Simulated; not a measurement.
# Cost against accuracy in the optics of HfS2 (model structure)

How far do the settings move the optical read-outs of HfS2 (model structure)? The structure is a model built here, which may or may not match a known phase.

Program: an electronic-structure code. Level of theory: DFT, PBE, plane-wave PAW, default files, scalar-relativistic, independent-particle optical response without local fields. Results are calculated unless marked as measured.

In doubt: masses and optical values from hybrid runs of this build are listed as unsure, which bears on optical spectra.

## (1) The structure

The cell holds 3 atoms: 1 Hf and 2 S. Its edges and angles: a = 3.536 Å, b = 3.536 Å, c = 29.703 Å, α = 90.0°, β = 90.0°, γ = 120.0°. All Ti replaced by Hf in a single layer of TiS2. Vacuum lies along c. The height across the vacuum is the one that the program set for its solve, not the one typed.

## (2) Relaxation

Spectra hang on bond lengths, so the cell is first brought to its minimum.

This step: DFT, PBE, plane-wave PAW, default files, scalar-relativistic, relaxation.

input.yaml

```yaml
crystal:
  lattice:
    - [3.53649189, 0.0, 0.0]
    - [-1.76824595, 3.06269182, 0.0]
    - [0.0, 0.0, 18.8475]
  atoms:
    - { symbol: Hf, position: [0.0, 0.0, 0.5] }
    - { symbol: S, position: [0.33333333, 0.66666667, 0.42170327] }
    - { symbol: S, position: [0.66666667, 0.33333333, 0.57829673] }
  periodic: [true, true, false]
kpoints:
  mp_grid: { grid: [9, 9, 1] }
scf:
  occupations: { method: fermi_dirac, width: 0.05 }
hamiltonian:
  xc: pbe
  pseudopotentials: { kind: paw }
output:
  forces: true
  stress: true
relax:
  f_tol: 0.02
  max_steps: 50
  cell: {}
```

Started as:

```console
$ dft run input.yaml --threads 4 --pin off --max-ram 8192MiB --backend cpu --events-out ev --progress --plain --runs-dir out
```

Numbers of over 12 decimals in the logs are rounded to 6 here.

What it wrote:

```text
[...]
F+E_penalty+E_count = -17530.20499276 eV   max|allowed force component| = 9.187e-3 eV/Å   (the final SCF, on the basis selected at the relaxed cell)
  cell:  # Å, volume = 343.1785 Å³
    - [3.652549, 2.9814861380228175e-9, 0]
    - [-1.826275, 3.163200, 0]
    - [0, 0, 29.702790]
  atoms:
    - { symbol: Hf, position: [0, 0, 0.317268] }
    - { symbol: S, position: [0.333333, 0.666667, 0.268614] }
    - { symbol: S, position: [0.666667, 0.333333, 0.365923] }
[key lines of the parts left out:]
SCF converged after 7 iterations
Free energy (F): -17530.204993 eV
Fermi energy:    -5.770263 eV
P = ½ c Tr σ = 0.0037 N/m
```

Elapsed: 13 s, on 4 threads of Intel Xeon Platinum 8488C (Sapphire Rapids), shared host; peak memory 0.69 GiB; 23 s of CPU time.

With the open boundary the program solves in a cell lengthened to 29.7 Å along the normal; volumes below are of that cell.

Step by step:

| step | energy less that of the first step (eV) | largest force component (eV/Å) | volume (Å³) |
| --- | --- | --- | --- |
| 1 | 0.0000 | 0.2822 | 321.72 |
| 2 | -0.0779 | 0.0206 | 343.85 |
| 3 | -0.0780 | 0.0096 | 343.18 |
| 4* | -0.0787 | 0.0092 | 343.18 |

Relaxation steps marked * repeat the geometry before them on a plane-wave basis chosen anew for their cell, so energy and pressure can jump there.

The run keeps the 12 symmetry operations that it works with, so distortions that break them were not tested.

```csv
cell as run,before,after,change
a (Å),3.536,3.653,+3.3 %
b (Å),3.536,3.653,+3.3 %
```

The atoms that moved most (Å, along periodic axes as changes of fractional coordinates times the final cell, across vacuum about the mean position):

```csv
atom,dx,dy,dz,length
S3,0.000,0.000,-0.031,0.031
S2,0.000,0.000,0.031,0.031
```

The relaxed structure:

```xyz
3
Lattice="3.6525 0.0000 0.0000 -1.8263 3.1632 0.0000 0.0000 0.0000 29.7028" Properties=species:S:1:pos:R:3
Hf    0.0000    0.0000    9.4238
S     0.0000    2.1088    7.9786
S     1.8263    1.0544   10.8689
```

The relaxation ends with a largest force component of 0.0092 eV/Å.

## (3) Spectrum

The spectrum is a sum over vertical transitions between filled and empty bands at the fixed density, so many empty bands are needed.

This step: DFT, PBE, plane-wave PAW, default files, scalar-relativistic, independent-particle optical response without local fields.

input.yaml

```yaml
crystal:
  lattice:
    - [3.6525492013, 3.0e-09, 0.0]
    - [-1.8262746032, 3.1632003954, 0.0]
    - [0.0, 0.0, 17.89]
  atoms:
    - { symbol: Hf, position: [0.0, 0.0, 0.5] }
    - { symbol: S, position: [0.3333333333, 0.6666666667, 0.4192190884] }
    - { symbol: S, position: [0.6666666667, 0.3333333333, 0.5807809116] }
kpoints:
  mp_grid: { grid: [8, 8, 1] }
scf:
  occupations: { method: fixed }
hamiltonian:
  xc: pbe
  pseudopotentials: { kind: paw }
output:
  optics:
    e_range: [0, 15]
    de: 0.05
    sigma: 0.1
    nscf_kmesh: { grid: [15, 15, 1] }
    bands: { spectra_wanted_up_to: 15 }
```

What it wrote:

```text
[...]
Crystal: 3 atoms, lattice volume = 206.696 Å³
Basis set: ecut = 420 eV, 3935 PW (Γ)
Bands: 23, of which v1, the nominal top of the filled ones, is band 19 counted from 1 (18 counted from 0)
[...]
k-points: 10 of 64
[...]
SCF 1 converged in 10 iterations: F = -17530.204068 eV  dr2 = 5.03e-13
[...]
SCF converged after 10 iterations
Free energy (F): -17530.204068 eV
[...]
Fermi energy:    -1.439906 eV
[...]
(head of the table of spectra)
# eps_inf(xx yy zz) = 4.150657 4.150657 2.826986
# eps_inf_bands = all
# eps_inf_summed_bands(xx yy zz) = 4.136417 4.136417 2.812217
# eps_inf_completed(xx yy zz) = 4.150657 4.150657 2.826986
# k_sum = mesh_cells
# eps2_relative_error = 0.0007
# eps_inf_relative_error = 0.0038
# f_sum_n_eff(xx yy zz) = 21.189036 21.189036 21.119233 of n_electrons = 38.000000
# f_sum_n_eff_momentum_only(xx yy zz) = 22.969330 22.969330 22.970709
# n_bands = 60
# n_bands_set_by = photon_energy
# valid_up_to_ev = 20.512316
# evaluated_top_ev = 84.350000
# all_electron_strengths = true
# band_completion = completed
# lanczos_steps = 7
# wanted_up_to_ev = 15.000000
# change_inside_cells = 0.0002 (estimated)
```

It took 26 s on 4 threads; peak memory 1.1 GiB.

Read-outs, printed or worked out from the files:

- static polarisability along x: 4.485 Å
- onset (0.5 % absorbance, or the direct gap if higher): 2.072 eV
- strongest absorbance peak: 2.570 eV
- peak absorbance: 20.72 %
- least direct gap on the mesh: 2.072 eV
- bands summed: 60
- spectra valid up to: 20.51 eV
- program's estimate of the k-sum error in Im epsilon: 0.07 %
- electrons in the f-sum: 21.19

The absorbance of the free sheet, E ∥ x or y has structure finer than the step of the table below, so its rows give means over 0.5 eV, whole bins alone (the curve runs from 0 to 15 eV). Peaks (eV: height): 2.55: 20.6, 4.60: 7.10, 5.35: 18.4, 6.35: 18.4, 8.80: 12.0, 9.80: 11.6, 13.35: 9.44.

Absorbance of the free sheet, E ∥ x or y against photon energy; means over each step:

```
photon energy (eV)  absorbance of the free sheet, E ∥ x or y (%)
               1.5                                             0
               2.0                                          1.64
               2.5                                          15.4
               3.0                                          8.54
               3.5                                          3.87
               4.0                                          3.13
               4.5                                          5.30
               5.0                                          6.44
               5.5                                          15.6
               6.0                                          14.8
               6.5                                          15.1
               7.0                                          14.3
               7.5                                          10.4
               8.0                                          9.79
               8.5                                          9.31
               9.0                                          10.4
               9.5                                          9.44
              10.0                                          10.8
              10.5                                          7.31
              11.0                                          6.42
              11.5                                          5.86
              12.0                                          7.25
              12.5                                          7.04
              13.0                                          7.25
              13.5                                          7.89
              14.0                                          7.12
              14.5                                          5.27
```

## (4) Sum at the mesh points, 15×15×1

How good is the plain sum over mesh points?

input.yaml, as its differences from that of step 3:

```diff
@@ -22,2 +22,3 @@
     nscf_kmesh: { grid: [15, 15, 1] }
+    kdotp_interpolation: "off"
     bands: { spectra_wanted_up_to: 15 }
```

What it wrote:

```text
[...]
Crystal: 3 atoms, lattice volume = 206.696 Å³
Basis set: ecut = 420 eV, 3935 PW (Γ)
Bands: 23, of which v1, the nominal top of the filled ones, is band 19 counted from 1 (18 counted from 0)
[...]
k-points: 10 of 64
[...]
SCF 1 converged in 10 iterations: F = -17530.204068 eV  dr2 = 5.03e-13
[...]
SCF converged after 10 iterations
Free energy (F): -17530.204068 eV
[...]
Fermi energy:    -1.439906 eV
[...]
(head of the table of spectra)
# eps_inf(xx yy zz) = 4.154888 4.154888 2.826723
# eps_inf_bands = all
# eps_inf_summed_bands(xx yy zz) = 4.140674 4.140674 2.811974
# eps_inf_completed(xx yy zz) = 4.154888 4.154888 2.826723
# k_sum = mesh_points (output.optics.kdotp_interpolation: off)
# eps_inf_relative_error = 0.0011
# f_sum_n_eff(xx yy zz) = 21.194044 21.194044 21.125550 of n_electrons = 38.000000
# f_sum_n_eff_momentum_only(xx yy zz) = 22.971334 22.971334 22.968414
# n_bands = 60
# n_bands_set_by = photon_energy
# valid_up_to_ev = 20.814410
# evaluated_top_ev = 84.250000
# all_electron_strengths = true
# band_completion = completed
# lanczos_steps = 8
# wanted_up_to_ev = 15.000000
```

Wall time 15 s (4 threads); peak memory 0.7 GiB.

This step gave:

| Item | Value |
| --- | --- |
| static polarisability along x | 4.491 Å |
| spectra valid up to | 20.81 eV |

The sum runs over mesh points 0.13 Å⁻¹ apart with no interpolation, so peaks are partly noise of the mesh and static values carry its error.

The absorbance of the free sheet has structure finer than the step of the table below, so its rows give means over 0.25 eV, whole bins alone (the curve runs from 0 to 15 eV). Peaks (eV: height): base run 2.550: 20.6, 4.600: 7.10, 5.350: 18.4, 6.350: 18.4, 8.800: 12.0, 9.800: 11.6, 13.350: 9.44; sum at the mesh points, 15×15×1 2.500: 18.2, 2.900: 19.2, 5.350: 17.7, 6.050: 18.0, 6.300: 17.1, 6.950: 16.7, 8.650: 12.5.

The runs together. Table of absorbance of the free sheet by photon energy; means over each step:

```csv
photon energy (eV),base run (%),"sum at the mesh points, 15×15×1 (%)"
1.50,0,0
1.75,0.00176,0.00686
2.00,1.02,1.30
2.25,6.74,7.27
2.50,17.9,16.7
2.75,14.1,13.8
3.00,8.28,11.2
3.25,5.41,2.41
3.50,3.77,3.13
3.75,3.01,4.52
4.00,3.09,2.60
4.25,3.67,3.92
4.50,5.86,5.64
4.75,4.69,4.43
5.00,5.65,6.19
5.25,13.9,13.6
5.50,15.9,16.4
5.75,13.5,12.5
6.00,14.9,16.1
6.25,16.8,15.9
6.50,15.0,15.2
6.75,13.4,12.9
7.00,14.8,15.6
7.25,12.9,12.2
7.50,10.3,10.0
7.75,9.21,10.1
8.00,10.4,9.82
8.25,8.93,9.38
8.50,8.78,8.22
8.75,11.2,11.3
9.00,10.2,10.4
9.25,9.21,9.40
9.50,9.16,8.94
9.75,11.0,10.8
10.00,10.7,10.5
10.25,9.46,10.1
10.50,6.94,6.59
10.75,6.76,6.34
11.00,6.48,6.70
11.25,5.76,6.16
11.50,5.76,5.33
11.75,6.76,6.98
12.00,7.16,6.86
12.25,7.92,8.21
12.50,6.81,6.61
12.75,6.38,6.48
13.00,7.22,7.26
13.25,8.59,8.54
13.50,7.95,8.08
13.75,6.83,6.74
14.00,7.42,7.06
14.25,6.10,6.36
14.50,5.21,5.43
14.75,4.95,4.77
```

The static polarisability stays at 4.49 Å and the least direct gap stays at 2.07 eV, in 59 % of the base run's time.

## (5) Hybrid HSE06

With a share of exact exchange the empty bands move up; the electron-hole attraction is still left out at this level.

This step: DFT, HSE06, plane-wave PAW, default files, scalar-relativistic, independent-particle optical response without local fields.

input.yaml, as its differences from that of step 4:

```diff
@@ -10,7 +10,8 @@
 kpoints:
-  mp_grid: { grid: [8, 8, 1] }
+  mp_grid: { grid: [5, 5, 1] }
 scf:
   occupations: { method: fixed }
+  n_extra_bands: 16
 hamiltonian:
-  xc: pbe
+  xc: hse06
   pseudopotentials: { kind: paw }
@@ -20,5 +21,4 @@
     de: 0.05
-    sigma: 0.1
-    nscf_kmesh: { grid: [15, 15, 1] }
-    kdotp_interpolation: "off"
-    bands: { spectra_wanted_up_to: 15 }
+    sigma: 0.15
+    nscf_kmesh: { grid: [9, 9, 1] }
+    bands: scf
```

What it wrote:

```text
[...]
Crystal: 3 atoms, lattice volume = 206.696 Å³
Basis set: ecut = 420 eV, 3935 PW (Γ)
Bands: 35, of which v1, the nominal top of the filled ones, is band 19 counted from 1 (18 counted from 0)
[...]
k-points: 5 of 25
[...]
SCF 4 converged in 5 iterations: F = -17531.867270 eV  dr2 = 2.76e-12
[...]
Free energy (F): -17531.867270 eV
[...]
Fermi energy:    -2.057394 eV
[...]
(head of the table of spectra)
# eps_inf(xx yy zz) = 3.132446 3.132446 2.358487
# eps_inf_bands = summed_by_request
# eps_inf_summed_bands(xx yy zz) = 3.132446 3.132446 2.358487
# k_sum = mesh_points (a hybrid's exchange is known at the k-points alone)
# f_sum_n_eff(xx yy zz) = 20.339310 20.339310 19.723269 of n_electrons = 38.000000
# f_sum_n_eff_momentum_only(xx yy zz) = 16.762896 16.762896 16.323153
# n_bands = 35
# valid_up_to_ev = 9.085893
# loss_band_truncation_warned_of = loss_summed_bands_xx loss_summed_bands_yy loss_summed_bands_zz
# evaluated_top_ev = 80.500000
# all_electron_strengths = true
```

Wall time 11 min (4 threads); peak memory 1.9 GiB; 28 min of CPU time.

Numbers from this step:

- static polarisability along x: 3.036 Å
- least direct gap on the mesh: 3.032 eV
- bands summed: 35
- spectra valid up to: 9.086 eV
- electrons in the f-sum: 20.34

The sum runs over mesh points 0.22 Å⁻¹ apart with no interpolation, so peaks are partly noise of the mesh and static values carry its error.

The runs together. Absorbance of the free sheet against photon energy; read off at these points:

| photon energy (eV) | base run (%) | hybrid HSE06 (%) |
| --- | --- | --- |
| 1.50 | 0 | 0 |
| 2.00 | 0.568 | 0 |
| 2.50 | 19.1 | 0 |
| 3.00 | 8.19 | 3.52 |
| 3.50 | 3.74 | 20.6 |
| 4.00 | 3.08 | 3.00 |
| 4.50 | 6.01 | 11.9 |
| 5.00 | 5.47 | 4.08 |
| 5.35 | 18.4 | 2.50 |
| 5.50 | 15.8 | 3.27 |
| 6.00 | 15.0 | 3.56 |
| 6.35 | 18.4 | 16.7 |
| 6.50 | 14.3 | 19.2 |
| 7.00 | 15.0 | 8.15 |
| 7.50 | 10.2 | 13.8 |
| 7.70 | 8.88 | 20.9 |
| 8.00 | 10.9 | 14.3 |
| 8.50 | 8.42 | 12.1 |
| 8.80 | 12.0 | 12.9 |
| 9.00 | 10.0 | 12.6 |
| 9.50 | 9.06 | - |
| 10.00 | 10.5 | - |
| 10.50 | 6.79 | - |
| 11.00 | 6.49 | - |
| 11.50 | 5.75 | - |
| 12.00 | 7.06 | - |
| 12.50 | 6.62 | - |
| 13.00 | 7.31 | - |
| 13.50 | 7.93 | - |
| 14.00 | 7.59 | - |
| 14.50 | 5.15 | - |
| 15.00 | 5.18 | - |

The static polarisability goes from 4.49 to 3.04 Å and the least direct gap goes from 2.07 to 3.03 eV, at 25 times the base run's time. The lines are 0.15 eV wide here and 0.1 eV there, which moves peaks by itself. Part of this change is the error of a sum at mesh points without interpolation, not the method.

## (6) Runs side by side

Times are for 4 threads of Intel Xeon Platinum 8488C (Sapphire Rapids), shared host. Results by setting:

| no. | run | static polarisability along x (Å) | least direct gap on the mesh (eV) | time | memory (GiB) |
| --- | --- | --- | --- | --- | --- |
| 1 | spectrum | 4.485 | 2.072 | 26 s | 1.1 |
| 2 | sum at the mesh points, 15×15×1 (k not converged) | 4.491 | 2.072 | 15 s | 0.70 |
| 3 | hybrid HSE06 (k not converged) | 3.036 | 3.032 | 11 min | 1.9 |

## (7) Summary of results

```
static polarisability along x                         : 4.49 Å
onset (0.5 % absorbance, or the direct gap if higher) : 2.07 eV
strongest absorbance peak                             : 2.57 eV
peak absorbance                                       : 20.7 %
```

The static polarisability moves most in “hybrid HSE06” (-32 %, partly through the sum over k). It changes by under 1 % in “sum at the mesh points, 15×15×1”. Lines 0.1 eV wide carry a tail of absorption under the direct gap, past the threshold already at 1.99 eV. Across the runs of step 6 the static polarisability along x runs from 3.04 Å (hybrid HSE06 (k not converged)) to 4.49 Å (sum at the mesh points, 15×15×1 (k not converged)), while the wall time spans a factor of 43. Excitons and phonon-assisted transitions are missing, and so are local fields; PBE gaps are as a rule too small, which pulls the onset down and the polarisability up. In the base run ε includes the program's bounded estimate of what the bands above those summed add. Spin-orbit coupling is left out although heavy atoms are present. In the base run the cell is 17.9 Å high, and the in-plane polarisability is (ε − 1) times that height over 4π; a run in another cell uses its own height.

[Logs are printed without paths, hosts, clocks, repeated set-up lines and the standing remarks that a program may print on its own settings, such as how far it seeks lower states.]

[Hosts, paths, dates, database ids (printed as entryN), source tags and the programs' standing remarks are cut or masked in the printed files.]
